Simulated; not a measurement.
## Charge state 0 of V_H (site 1) in BeH2 (Ibam)

One charge state (0) of a vacancy in BeH2 (Ibam), run in a cell of 72 host atoms with 1 H taken out.

Method: plane-wave PAW DFT, LDA; relaxation and single points of a defect supercell.

## 1. The starting structure

The cell holds 71 atoms: 24 Be and 47 H. Its edges and angles: a = 11.393 Å, b = 8.400 Å, c = 9.480 Å, α = 78.9°, β = 46.3°, γ = 54.7°. It derives from BeH2 (space group Ibam). Nearest the centre at fractional (0.749, 0.406, 0.341): Be12 at 1.42 Å, Be4 at 1.43 Å, H32 at 2.10 Å, H39 at 2.30 Å, H52 at 2.31 Å, H48 at 2.37 Å, H68 at 2.40 Å, H46 at 2.43 Å.

Known beforehand: the electronic dielectric constant, (3.63, 3.74, 3.59), and the static one, (4.37, 5.16, 5.26), from a response run on this crystal (DFPT, PBEsol) at that run's own cell.

The cell's shortest repeat is 7.8 Å.

The total moment is held at 1 μB.

## 2. Geometry, LDA

Each atom starts 0.03 Å or so off its site in a random direction. Forces are taken at the zone centre alone. The electron count is odd, so at least one spin is unpaired; this run locks the moment at 1 μB.

File q0_M1.relax_smeared/input.yaml:

```yaml
crystal:
  lattice:
    - [0.0, 8.63441425, 7.43257972]
    - [3.91412781, 0.0, 7.43257972]
    - [3.91412781, 8.63441425, 0.0]
  atoms:
    - { symbol: Be, position: [0.125, 0.625, 0.375] }
    - { symbol: Be, position: [0.375, 0.875, 0.625] }
    - { symbol: Be, position: [0.625, 0.125, 0.875] }
    - { symbol: Be, position: [0.875, 0.375, 0.125] }
    - { symbol: Be, position: [0.125, 0.625, 0.875] }
    - { symbol: Be, position: [0.375, 0.875, 0.125] }
    - { symbol: Be, position: [0.625, 0.125, 0.375] }
    - { symbol: Be, position: [0.875, 0.375, 0.625] }
    - { symbol: Be, position: [0.02367958, 0.47632042, 0.64445649] }
    - { symbol: Be, position: [0.27367958, 0.72632042, 0.89445649] }
    - { symbol: Be, position: [0.52367958, 0.97632042, 0.14445649] }
    - { symbol: Be, position: [0.77367958, 0.22632042, 0.39445649] }
    - { symbol: Be, position: [0.14445649, 0.35554351, 0.02367958] }
    - { symbol: Be, position: [0.39445649, 0.60554351, 0.27367958] }
    - { symbol: Be, position: [0.64445649, 0.85554351, 0.52367958] }
    - { symbol: Be, position: [0.89445649, 0.10554351, 0.77367958] }
    - { symbol: Be, position: [0.10554351, 0.89445649, 0.22632042] }
    - { symbol: Be, position: [0.35554351, 0.14445649, 0.47632042] }
    - { symbol: Be, position: [0.60554351, 0.39445649, 0.72632042] }
    - { symbol: Be, position: [0.85554351, 0.64445649, 0.97632042] }
    - { symbol: Be, position: [0.22632042, 0.77367958, 0.60554351] }
    - { symbol: Be, position: [0.47632042, 0.02367958, 0.85554351] }
    - { symbol: Be, position: [0.72632042, 0.27367958, 0.10554351] }
    - { symbol: Be, position: [0.97632042, 0.52367958, 0.35554351] }
    - { symbol: H, position: [0.15915181, 0.99563702, 0.25128325] }
    - { symbol: H, position: [0.40915181, 0.24563702, 0.50128325] }
    - { symbol: H, position: [0.65915181, 0.49563702, 0.75128325] }
    - { symbol: H, position: [0.90915181, 0.74563702, 1.00128325] }
    - { symbol: H, position: [0.00436298, 0.84084819, 0.40607208] }
    - { symbol: H, position: [0.25436298, 0.09084819, 0.65607208] }
    - { symbol: H, position: [0.50436298, 0.34084819, 0.90607208] }
    - { symbol: H, position: [0.75436298, 0.59084819, 0.15607208] }
    - { symbol: H, position: [0.25128325, 0.59392792, 0.65915181] }
    - { symbol: H, position: [0.50128325, 0.84392792, 0.90915181] }
    - { symbol: H, position: [0.75128325, 0.09392792, 0.15915181] }
    - { symbol: H, position: [1.00128325, 0.34392792, 0.40915181] }
    - { symbol: H, position: [0.09392792, 0.75128325, 0.99563702] }
    - { symbol: H, position: [0.34392792, 1.00128325, 0.24563702] }
    - { symbol: H, position: [0.59392792, 0.25128325, 0.49563702] }
    - { symbol: H, position: [0.84392792, 0.50128325, 0.74563702] }
    - { symbol: H, position: [0.21713483, 0.78286517, 0.46094124] }
    - { symbol: H, position: [0.46713483, 0.03286517, 0.71094124] }
    - { symbol: H, position: [0.71713483, 0.28286517, 0.96094124] }
    - { symbol: H, position: [0.96713483, 0.53286517, 0.21094124] }
    - { symbol: H, position: [0.21094124, 0.28905876, 0.46713483] }
    - { symbol: H, position: [0.46094124, 0.53905876, 0.71713483] }
    - { symbol: H, position: [0.71094124, 0.78905876, 0.96713483] }
    - { symbol: H, position: [0.96094124, 0.03905876, 0.21713483] }
    - { symbol: H, position: [0.03286517, 0.46713483, 0.78905876] }
    - { symbol: H, position: [0.28286517, 0.71713483, 0.03905876] }
    - { symbol: H, position: [0.53286517, 0.96713483, 0.28905876] }
    - { symbol: H, position: [0.78286517, 0.21713483, 0.53905876] }
    - { symbol: H, position: [0.03905876, 0.96094124, 0.78286517] }
    - { symbol: H, position: [0.28905876, 0.21094124, 0.03286517] }
    - { symbol: H, position: [0.53905876, 0.46094124, 0.28286517] }
    - { symbol: H, position: [0.78905876, 0.71094124, 0.53286517] }
    - { symbol: H, position: [0.15607208, 0.49871675, 0.25436298] }
    - { symbol: H, position: [0.40607208, 0.74871675, 0.50436298] }
    - { symbol: H, position: [0.65607208, -0.00128325, 0.75436298] }
    - { symbol: H, position: [0.90607208, 0.24871675, 0.00436298] }
    - { symbol: H, position: [-0.00128325, 0.65607208, 0.59084819] }
    - { symbol: H, position: [0.24871675, 0.90607208, 0.84084819] }
    - { symbol: H, position: [0.49871675, 0.15607208, 0.09084819] }
    - { symbol: H, position: [0.74871675, 0.40607208, 0.34084819] }
    - { symbol: H, position: [0.24563702, 0.40915181, 0.84392792] }
    - { symbol: H, position: [0.49563702, 0.65915181, 0.09392792] }
    - { symbol: H, position: [0.74563702, 0.90915181, 0.34392792] }
    - { symbol: H, position: [0.99563702, 0.15915181, 0.59392792] }
    - { symbol: H, position: [0.09084819, 0.25436298, -0.00128325] }
    - { symbol: H, position: [0.34084819, 0.50436298, 0.24871675] }
    - { symbol: H, position: [0.59084819, 0.75436298, 0.49871675] }
    - { symbol: H, position: [0.84084819, 0.00436298, 0.74871675] }
  supercell: [1, 1, 1]
  defects: [{ vacancy: 63 }]
basis:
  ecutwfc: 420
  xc_grid: 2
hamiltonian:
  xc: lda
kpoints:
  mp_grid: { grid: [1, 1, 1] }
magnetization:
  spin_polarized: true
  initial_magnetization: 1
  spin_locking: { lock_magnetization: hard }
scf:
  occupations: { method: fermi_dirac, width: 0.01 }
  max_iter: 60
output:
  forces: true
  charged_corrections: { epsilon: [3.63, 3.74, 3.59], static_epsilon: [4.37, 5.16, 5.26] }
relax:
  f_tol: 0.01
  max_steps: 80
  random_displacement: { amplitude: 0.03, seed: 7 }
checkpoint:
  write: "../q0_M1.relax_smeared.run"
  compress: false
  write_wavefunctions: true
  write_every: 100000
```

Launch:

```sh
dft run input.yaml --threads 4 --pin off --max-ram 7536MiB --backend cpu --events-out ev --progress --plain --runs-dir out
```

Numbers of over 12 decimals in the logs are rounded to 6 here.

What it wrote:

```text
[... repeated set-up lines and file paths are left out, and long positions are rounded to six places ...]
Engine: dft, x86_64-unknown-linux-gnu
Pseudopotentials: kind: paw
Pseudopotential: Be, paw, valence charge 2, recommended cutoff 420 eV (normal), Be.paw
Pseudopotential: H, paw, valence charge 1, recommended cutoff 420 eV (normal), H.paw
Functional definition: SPW92
  exchange = slater_x
  correlation = pw_c
Crystal: 71 atoms, lattice volume = 502.386 Å³
Basis set: ecut = 420 eV, 9757 PW (Γ), exchange–correlation on 160×120×128 points (8 copies of the dense FFT grid, shifted against one another)
Bands: 119, of which v1, the nominal top of the filled ones, is band 48 counted from 1 (47 counted from 0)
Symmetry: 1 space group operations
k-points: 1
Non-local potential: Be, projectors of the file, l = 0: 2, l = 1: 2, l = 2: 1
Non-local potential: H, projectors of the file, l = 0: 2, l = 1: 1
PAW form: soft (Blöchl's): semilocal exchange-correlation on the pseudo side does not see the compensation charge
PAW frozen core: Be, regenerated for the run's functional, and the local potential with it (the file was generated under x = pbe(κ = 0.804, μ = 0.219515), c = pbe(β = 0.066725))
PAW one-centre angular grid: Be, 110 points (default); XC on 64 Gauss nodes
PAW one-centre angular grid: H, 110 points (default); XC on 64 Gauss nodes
Initial density: superposition of atomic densities (chi_scale 0.1, normalization cell, long waves kept (reshape's long-wave potential 0.02 eV rms))
Starting moments: Σ|m| = 1 μB on 71 of 71 sites
Initial wavefunctions: pseudopotential atomic-orbital guess
Functional: x = slater, c = lda
SCF iter   1: F=—  HF=-2864.639475 eV  |F-HF|=—  |Δ(HF+E_count)|=         —  Δρ=4.47e-2 (↑4.33e-2 ↓4.47e-2)  dr2=3.40e1  dr2_m=9.28e-2  M=1.000 μB ∫|m|=1.018 μB  β_m=0.30  ethr=3.10e-3  ⟨swp⟩=8.0  Hψ=1594  notcnv=0  defer=14
preconditioner: auto → Resta (q_TF=auto, 2.067 Å⁻¹)  ε∞=2.7  [insulator: Δε(μ)=1.589 eV  Ē_g=12.528 eV  σ=0.010 eV  W_gap=1.00  n_scr=78 (ndim 8)  ℏωp=16.1 eV  f_vac=0.000  D(μ)=0.00/eV (n_scr^D=0)  ε∞_Penn≈2.7]
spin=Collinear: Resta preconditioning applied to the charge; magnetization (m = ρ↑ − ρ↓) channel mixes plain (no charge-response kernel on spin).
SCF iter   2: F=—  HF=-2858.310617 eV  |F-HF|=—  |Δ(HF+E_count)|=    6.33e0  Δρ=3.11e-2 (↑3.01e-2 ↓3.11e-2)  dr2=1.71e1  dr2_m=5.32e-2  M=1.000 μB ∫|m|=1.017 μB  β_m=0.65  ethr=3.10e-3  ⟨swp⟩=3.0  Hψ=375  notcnv=0  defer=129
SCF iter   3: F=—  HF=-2851.854556 eV  |F-HF|=—  |Δ(HF+E_count)|=    6.46e0  Δρ=2.13e-3 (↑2.13e-3 ↓2.04e-3)  dr2=4.65e-2  dr2_m=2.78e-4  M=1.000 μB ∫|m|=1.042 μB  β_m=0.79  ethr=3.10e-3  ⟨swp⟩=2.0  Hψ=208  notcnv=0  defer=129
SCF iter   4: F=—  HF=-2851.863468 eV  |F-HF|=—  |Δ(HF+E_count)|=   8.91e-3  Δρ=4.62e-4 (↑4.62e-4 ↓4.40e-4)  dr2=4.35e-3  dr2_m=2.15e-5  M=1.000 μB ∫|m|=1.046 μB  β_m=0.89  ethr=4.89e-5  ⟨swp⟩=2.0  Hψ=283  notcnv=0  defer=135
SCF iter   5: F=—  HF=-2851.864644 eV  |F-HF|=—  |Δ(HF+E_count)|=   1.18e-3  Δρ=5.24e-5 (↑5.06e-5 ↓5.24e-5)  dr2=5.50e-5  dr2_m=3.08e-7  M=1.000 μB ∫|m|=1.048 μB  β_m=0.88  ethr=4.58e-6  ⟨swp⟩=3.0  Hψ=206  notcnv=0  defer=135
SCF iter   6: F=—  HF=-2851.864587 eV  |F-HF|=—  |Δ(HF+E_count)|=   5.72e-5  Δρ=1.27e-5 (↑1.27e-5 ↓1.27e-5)  dr2=2.99e-6  dr2_m=2.39e-8  M=1.000 μB ∫|m|=1.048 μB  β_m=0.94  ethr=2.63e-9  ⟨swp⟩=3.5  Hψ=440  notcnv=0
SCF iter   7: F=-2851.864588 eV  HF=-2851.864588 eV  |F-HF|=5.06e-8  |Δ(HF+E_count)|=   1.54e-6  Δρ=2.82e-6 (↑2.82e-6 ↓2.79e-6)  dr2=2.00e-7  dr2_m=4.74e-10  M=1.000 μB ∫|m|=1.048 μB  ethr=2.63e-9  ⟨swp⟩=3.0  Hψ=432  notcnv=0
SCF 1 converged in 7 iterations: F = -2851.864588 eV  dr2 = 2.00e-7
  greatest PAW one-centre occupation: 0.387 electrons in one spin orbital (limit 2), on the Be atom at site 11 (counted from 0), in its partial waves of l = 0
relax step   1: F+E_penalty+E_count = -2851.86458823 eV  Δ(F+E_penalty+E_count) = +0.000e0 eV  max|allowed force component| = 6.598e-1 eV/Å  Δτ_max = 0.0000 Å  (7 SCF iters, dr2 threshold 2.50e-6 eV, accepted)
[... the SCF cycles and remarks between the steps are left out from here to the last step ...]
relax step   2: F+E_penalty+E_count = -2852.12449005 eV  Δ(F+E_penalty+E_count) = -2.599e-1 eV  max|allowed force component| = 2.921e-1 eV/Å  Δτ_max = 0.0794 Å  (5 SCF iters, dr2 threshold 2.72e-5 eV, accepted)
relax step   3: F+E_penalty+E_count = -2852.19150295 eV  Δ(F+E_penalty+E_count) = -6.701e-2 eV  max|allowed force component| = 7.215e-2 eV/Å  Δτ_max = 0.1628 Å  (6 SCF iters, dr2 threshold 5.33e-6 eV, accepted)
relax step   4: F+E_penalty+E_count = -2852.19458210 eV  Δ(F+E_penalty+E_count) = -3.079e-3 eV  max|allowed force component| = 1.320e-2 eV/Å  Δτ_max = 0.0390 Å  (5 SCF iters, dr2 threshold 3.25e-7 eV, accepted)
relax step   5: F+E_penalty+E_count = -2852.19487006 eV  Δ(F+E_penalty+E_count) = -2.880e-4 eV  max|allowed force component| = 6.332e-3 eV/Å  Δτ_max = 0.0206 Å  (5 SCF iters, accepted)
SCF iter   1: F=—  HF=-2852.195141 eV  |F-HF|=—  |Δ(HF+E_count)|=         —  Δρ=1.78e-4 (↑1.62e-4 ↓1.78e-4)  dr2=3.71e-4  dr2_m=2.19e-6  M=1.000 μB ∫|m|=1.051 μB  β_m=0.30  ethr=3.55e-6  ⟨swp⟩=4.5  Hψ=492  notcnv=0  defer=135
SCF iter   2: F=—  HF=-2852.195093 eV  |F-HF|=—  |Δ(HF+E_count)|=   4.82e-5  Δρ=1.26e-4 (↑1.15e-4 ↓1.26e-4)  dr2=1.85e-4  dr2_m=1.21e-6  M=1.000 μB ∫|m|=1.051 μB  β_m=0.65  ethr=3.90e-7  ⟨swp⟩=1.0  Hψ=274  notcnv=0  defer=135
SCF iter   3: F=—  HF=-2852.195034 eV  |F-HF|=—  |Δ(HF+E_count)|=   5.87e-5  Δρ=3.49e-6 (↑3.49e-6 ↓3.46e-6)  dr2=2.40e-7  dr2_m=7.70e-9  M=1.000 μB ∫|m|=1.051 μB  β_m=0.71  ethr=1.94e-7  ⟨swp⟩=2.0  Hψ=171  notcnv=0  defer=135
SCF iter   4: F=—  HF=-2852.194972 eV  |F-HF|=—  |Δ(HF+E_count)|=   6.22e-5  Δρ=1.13e-6 (↑1.13e-6 ↓1.07e-6)  dr2=1.86e-8  dr2_m=8.18e-10  M=1.000 μB ∫|m|=1.051 μB  β_m=0.86  ethr=1.05e-10  ⟨swp⟩=4.0  Hψ=486  notcnv=0
SCF iter   5: F=-2852.194972 eV  HF=-2852.194972 eV  |F-HF|=5.37e-11  |Δ(HF+E_count)|=   4.69e-9  Δρ=1.61e-7 (↑1.61e-7 ↓1.57e-7)  dr2=4.86e-10  dr2_m=1.34e-11  M=1.000 μB ∫|m|=1.051 μB  ethr=1.96e-11  ⟨swp⟩=1.0  Hψ=445  notcnv=0
SCF 6 converged in 5 iterations: F = -2852.194972 eV  dr2 = 4.86e-10
relax step   6: F+E_penalty+E_count = -2852.19497197 eV  Δ(F+E_penalty+E_count) = -1.019e-4 eV  max|allowed force component| = 1.819e-3 eV/Å  Δτ_max = 0.0104 Å  (5 SCF iters, accepted)
NSCF: frozen V_eff on 1 k-points
the band table was solved once a step of the walk had ended and its energy, with any forces and stress, was formed, with the checks that follow a solve (1445 applications of the Hamiltonian). They found nothing against the state; [...]
SCF converged after 5 iterations
Magnetization: 1.0000 μB (48.0000 up, 47.0000 down)
Absolute magnetization: 1.0513 μB (∫|ρ↑−ρ↓|, with the PAW one-centre terms)
Spin contamination: 0.0016 ħ² per cell (⟨S²⟩ above its minimum at these occupations)
Per-site moments (μB) at R_I (Å): [(0.00153179, 0.586198), (0.000350361, 0.586528), (0.000215897, 0.585408), [... 68 left out ...]
Free energy (F): -2852.194972 eV
Harris-Foulkes:  -2852.194972 eV  (|F-HF|=5.37e-11)
Internal energy: -2852.194972 eV  (E = F + TS)
E sigma→0 (E₀):  -2852.194972 eV
Fermi energy:    2.061531 (↑ 2.822511, ↓ 0.870956) eV
--- Per-component energies (eV) ---
  E_band       = -319.700423
  E_kinetic    = 1138.573883
  E_local      = -993.064584  (includes V_loc(G=0)·N_el)
  E_nonlocal   = 190.308864
  E_hartree    = 222.757632
  E_xc         = -878.156233
  E_vxc        = -1031.822672  (∫ρ·V_xc dr)
  E_paw        = -1348.005159  (= ΣΔE_a)
  E_vpaw       = -69.150622  (= ΣTr[D̂ρ^β])
  E_aug_tail   = -0.060579  (compensation charges beyond the density's cutoff)
  E_ewald      = -1185.275686
  E_core_change = 0.726891  (= ΣΔE_core)
  E_smearing   = -0.000000  (= −TS)
  E_closure    = -0.000000  (closes the sum)
  Σ components = -2852.194972   (vs F -2852.194972, Δ=0.00e0)
--- Forces (eV/Å), atoms counted from 1 ---
  atom   1  Be    -0.00017059    -0.00005250    -0.00007036
  atom   2  Be    -0.00044574    -0.00000917    -0.00071065
  [... 1 atom left out ...]
  atom   4  Be    -0.00086619    -0.00023450    -0.00059327
  [... 7 atoms left out ...]
  atom  12  Be    -0.00050135     0.00052143     0.00029668
  [... 19 atoms left out ...]
  atom  32  H      0.00072487    -0.00133848     0.00008455
  [... 6 atoms left out ...]
  atom  39  H     -0.00024251    -0.00007796     0.00039120
  [... 6 atoms left out ...]
  atom  46  H      0.00059206    -0.00087113     0.00023734
  [... 1 atom left out ...]
  atom  48  H      0.00059801    -0.00030038     0.00111701
  [... 3 atoms left out ...]
  atom  52  H      0.00061437    -0.00025935     0.00022102
  [... 7 atoms left out ...]
  atom  60  H      0.00152787     0.00025350    -0.00006712
  [... 7 atoms left out ...]
  atom  68  H      0.00047535    -0.00023107     0.00008688
  [... 1 atom left out ...]
  atom  70  H     -0.00006699    -0.00003691     0.00020893
  [... 1 atom left out ...]
  max |Σ_I F_I| component: 4.93e-6 eV/Å
--- Band table (eV) ---
  k-point 0 ↑: bands = ["-8.1846", "-6.7363", "-6.6085", "-6.5446", [... 111 left out ...] "12.7984", "12.8250", "12.8647", "12.9397"]
  k-point 0 ↓: bands = ["-8.1574", "-6.7124", "-6.5874", "-6.5165", [... 111 left out ...] "12.8315", "12.8492", "12.9147", "13.0094"]
--- Relaxed structure (6 steps of the walk, 6 accepted, 0 SCFs on fresh bases) ---
  F+E_penalty+E_count = -2852.19497197 eV   max|allowed force component| = 1.819e-3 eV/Å
  atoms:
    - { symbol: Be, position: [0.124877, 0.625760, 0.375897] }
    - { symbol: Be, position: [0.373984, 0.874658, 0.625843] }
    [... 1 atom left out ...]
    - { symbol: Be, position: [0.877386, 0.370506, 0.115648] }
    [... 7 atoms left out ...]
    - { symbol: Be, position: [0.780005, 0.219323, 0.384138] }
    [... 19 atoms left out ...]
    - { symbol: H, position: [0.756106, 0.588784, 0.161095] }
    [... 6 atoms left out ...]
    - { symbol: H, position: [0.597529, 0.243745, 0.500934] }
    [... 6 atoms left out ...]
    - { symbol: H, position: [0.464699, 0.543708, 0.710133] }
    [... 1 atom left out ...]
    - { symbol: H, position: [0.968872, 0.037435, 0.208774] }
    [... 3 atoms left out ...]
    - { symbol: H, position: [0.795103, 0.240329, 0.515222] }
    [... 7 atoms left out ...]
    - { symbol: H, position: [0.907462, 0.256671, -0.013272] }
    [... 7 atoms left out ...]
    - { symbol: H, position: [0.085223, 0.249226, 0.014060] }
    [... 1 atom left out ...]
    - { symbol: H, position: [0.588956, 0.753595, 0.502703] }
    [... 1 atom left out ...]
```

Run time: 12 s. Hardware: 4 threads of Intel Xeon 6975P-C (Granite Rapids), shared host; peak memory 0.79 GiB; 39 s of CPU time.

Relaxation path:

```tsv
step	energy less that of the first step (eV)	largest force component (eV/Å)
1	0.0000	0.6598
2	-0.2599	0.2921
3	-0.3269	0.0722
4	-0.3300	0.0132
5	-0.3303	0.0063
6	-0.3304	0.0018
```

The atoms that moved most (Å, from the sites as typed, ahead of the random displacement, the mean shift of all atoms taken out):

```tsv
atom	dx	dy	dz	length
H52	-0.004	-0.098	0.264	0.281
H60	-0.039	-0.138	0.070	0.160
H31	-0.089	-0.098	0.006	0.133
H68	0.039	0.086	-0.080	0.124
H43	0.011	0.029	-0.087	0.093
H39	-0.010	0.079	-0.029	0.085
Be19	-0.048	-0.041	0.053	0.082
Be4	-0.056	-0.058	-0.015	0.082
```

The largest force component ends at 0.0018 eV/Å, within the tolerance of 0.01 eV/Å. The energy fell by 0.33 eV, counted from the randomly displaced start.

The atoms nearest to the centre after the run:

```tsv
atom	distance (Å)
Be12	1.437
Be4	1.488
H32	2.052
H52	2.103
H68	2.318
H39	2.332
H48	2.374
H46	2.380
H70	2.434
```

[end of part 1 of 2]

[Logs are printed without paths, hosts, clocks, repeated set-up lines and the standing remarks that a program may print on its own settings, such as how far it seeks lower states.]

[Hosts, paths, dates, database ids (printed as entryN), source tags and the programs' standing remarks are cut or masked in the printed files.]

[A defect's name tells the site on which it was built; relaxed atoms can leave that site.]

[For some hosts the program warned that the k-mesh of the response run may be too coarse for force constants and the static dielectric constant; such warnings are not shown here.]
